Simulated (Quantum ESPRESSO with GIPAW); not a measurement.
# 7Li shielding of LiF (Griceite) under strain

GIPAW runs (PBEsol, plane-wave PAW from pslibrary 1.0.0 recipes, cutoffs 55 and 330 Ry, one 8×8×8 mesh for all shielding runs; Quantum ESPRESSO with GIPAW, a patched development version; no spin-orbit coupling, no macroscopic shape term) on LiF (Griceite), space group Fm-3m before straining. The cell below is strained equally along all axes, and the atoms keep their fractional coordinates.

```
F Li
1.0
     0.00000    2.01400    2.01400
     2.01400    0.00000    2.01400
     2.01400    2.01400    0.00000
F Li
1 1
Cartesian
  2.0140 2.0140 2.0140
  0.0000 0.0000 0.0000
```

The cell is an entry of the Crystallography Open Database.

The bonds are those of Li (atom 2; LiF6). One row is withheld.

| strain (%) | mean bond (Å) | σ_iso F (ppm) | σ_iso Li (ppm) |
| --- | --- | --- | --- |
| -2 | 1.9737 | 353.27 | 79.849 |
| -1.5 | 1.9838 | 353.91 | 80.022 |
| -1 | 1.9939 | 354.57 | 80.193 |
| 0 | 2.0140 | 355.91 | 80.530 |
| +0.5 | 2.0241 | 356.61 | 80.695 |
| +1 | 2.0341 | ? | ? |
| +2 | 2.0543 | 358.73 | 81.180 |

**Task.** Fit σ_iso of Li against strain, judge whether a straight line is enough, and predict the withheld row at +1 %.

1. With n = 6: Σx = -2.000, Σy = 482.469, Σx² = 11.5000, Σxy = -157.2165.

2. Slope b = (nΣxy − ΣxΣy)/(nΣx² − (Σx)²) = 0.333 ppm per %, intercept a = (Σy − bΣx)/n = 80.522 ppm.

3. Residuals (run less line), in the order of the table: -0.008, -0.001, +0.003, +0.008, +0.006, -0.008 ppm. They bend in one sense; the largest is 0.6 % of the range of σ, so a line serves for most purposes and a parabola takes up the rest: σ = 80.530 + 0.3328 x − 0.0038 x², with residuals of 0.001 ppm or less.

4. At +1 % (inside the fitted range) the line gives 80.855 ppm and the parabola 80.859 ppm.

5. The run gives:

```
strain (%)  mean bond (Å)  σ_iso F (ppm)  σ_iso Li (ppm)
        +1         2.0341         357.31          80.858
```

Prediction less run: the line misses by -0.003 ppm, the parabola by +0.001 ppm. By the parabola, a strain of +1 % changes σ of Li by +0.329 ppm and one of −1 % by -0.337 ppm; the mean slope is +0.333 ppm per %, or 0.17 ppm for 0.01 Å of mean bond length. The shift moves the opposite way, scaled by the slope of a reference line. Over the table σ of F goes from 353.267 to 358.728 ppm. Zero strain is the database's lattice, not this functional's rest cell, and neither cutoff nor mesh was tested for the slopes. The omitted shape term, common to all sites, changes with strain too. This build of gipaw.x prints that it is not audited and that its numbers are no references by themselves.

Wall times in the study that this comes from, which may hold more runs than are used here (PBEsol, LiF, 2 atoms, k-mesh 8×8×8, cutoff 55 Ry), all on 4 MPI ranks of Arm Neoverse V2, shared host:

| program | run | runs | wall time |
| --- | --- | --- | --- |
| Quantum ESPRESSO's pw.x | SCF | 7 | 1.8 to 2.2 s each |
| Quantum ESPRESSO's gipaw.x | NMR shieldings | 6 | 11 to 12 s each |

Each time is that of one step. Some steps read the files of earlier runs, which need not all be listed here.

[Banner, clock, file and message-heading lines were taken out of the pw.x and gipaw.x logs.]

[Logs are printed without paths, hosts, clocks, repeated set-up lines and the standing remarks that a program may print on its own settings, such as how far it seeks lower states.]

[Hosts, paths, dates, database ids (printed as entryN), source tags and the programs' standing remarks are cut or masked in the printed files.]

[This study's Quantum ESPRESSO runs used a patched development version (8.0dev).]
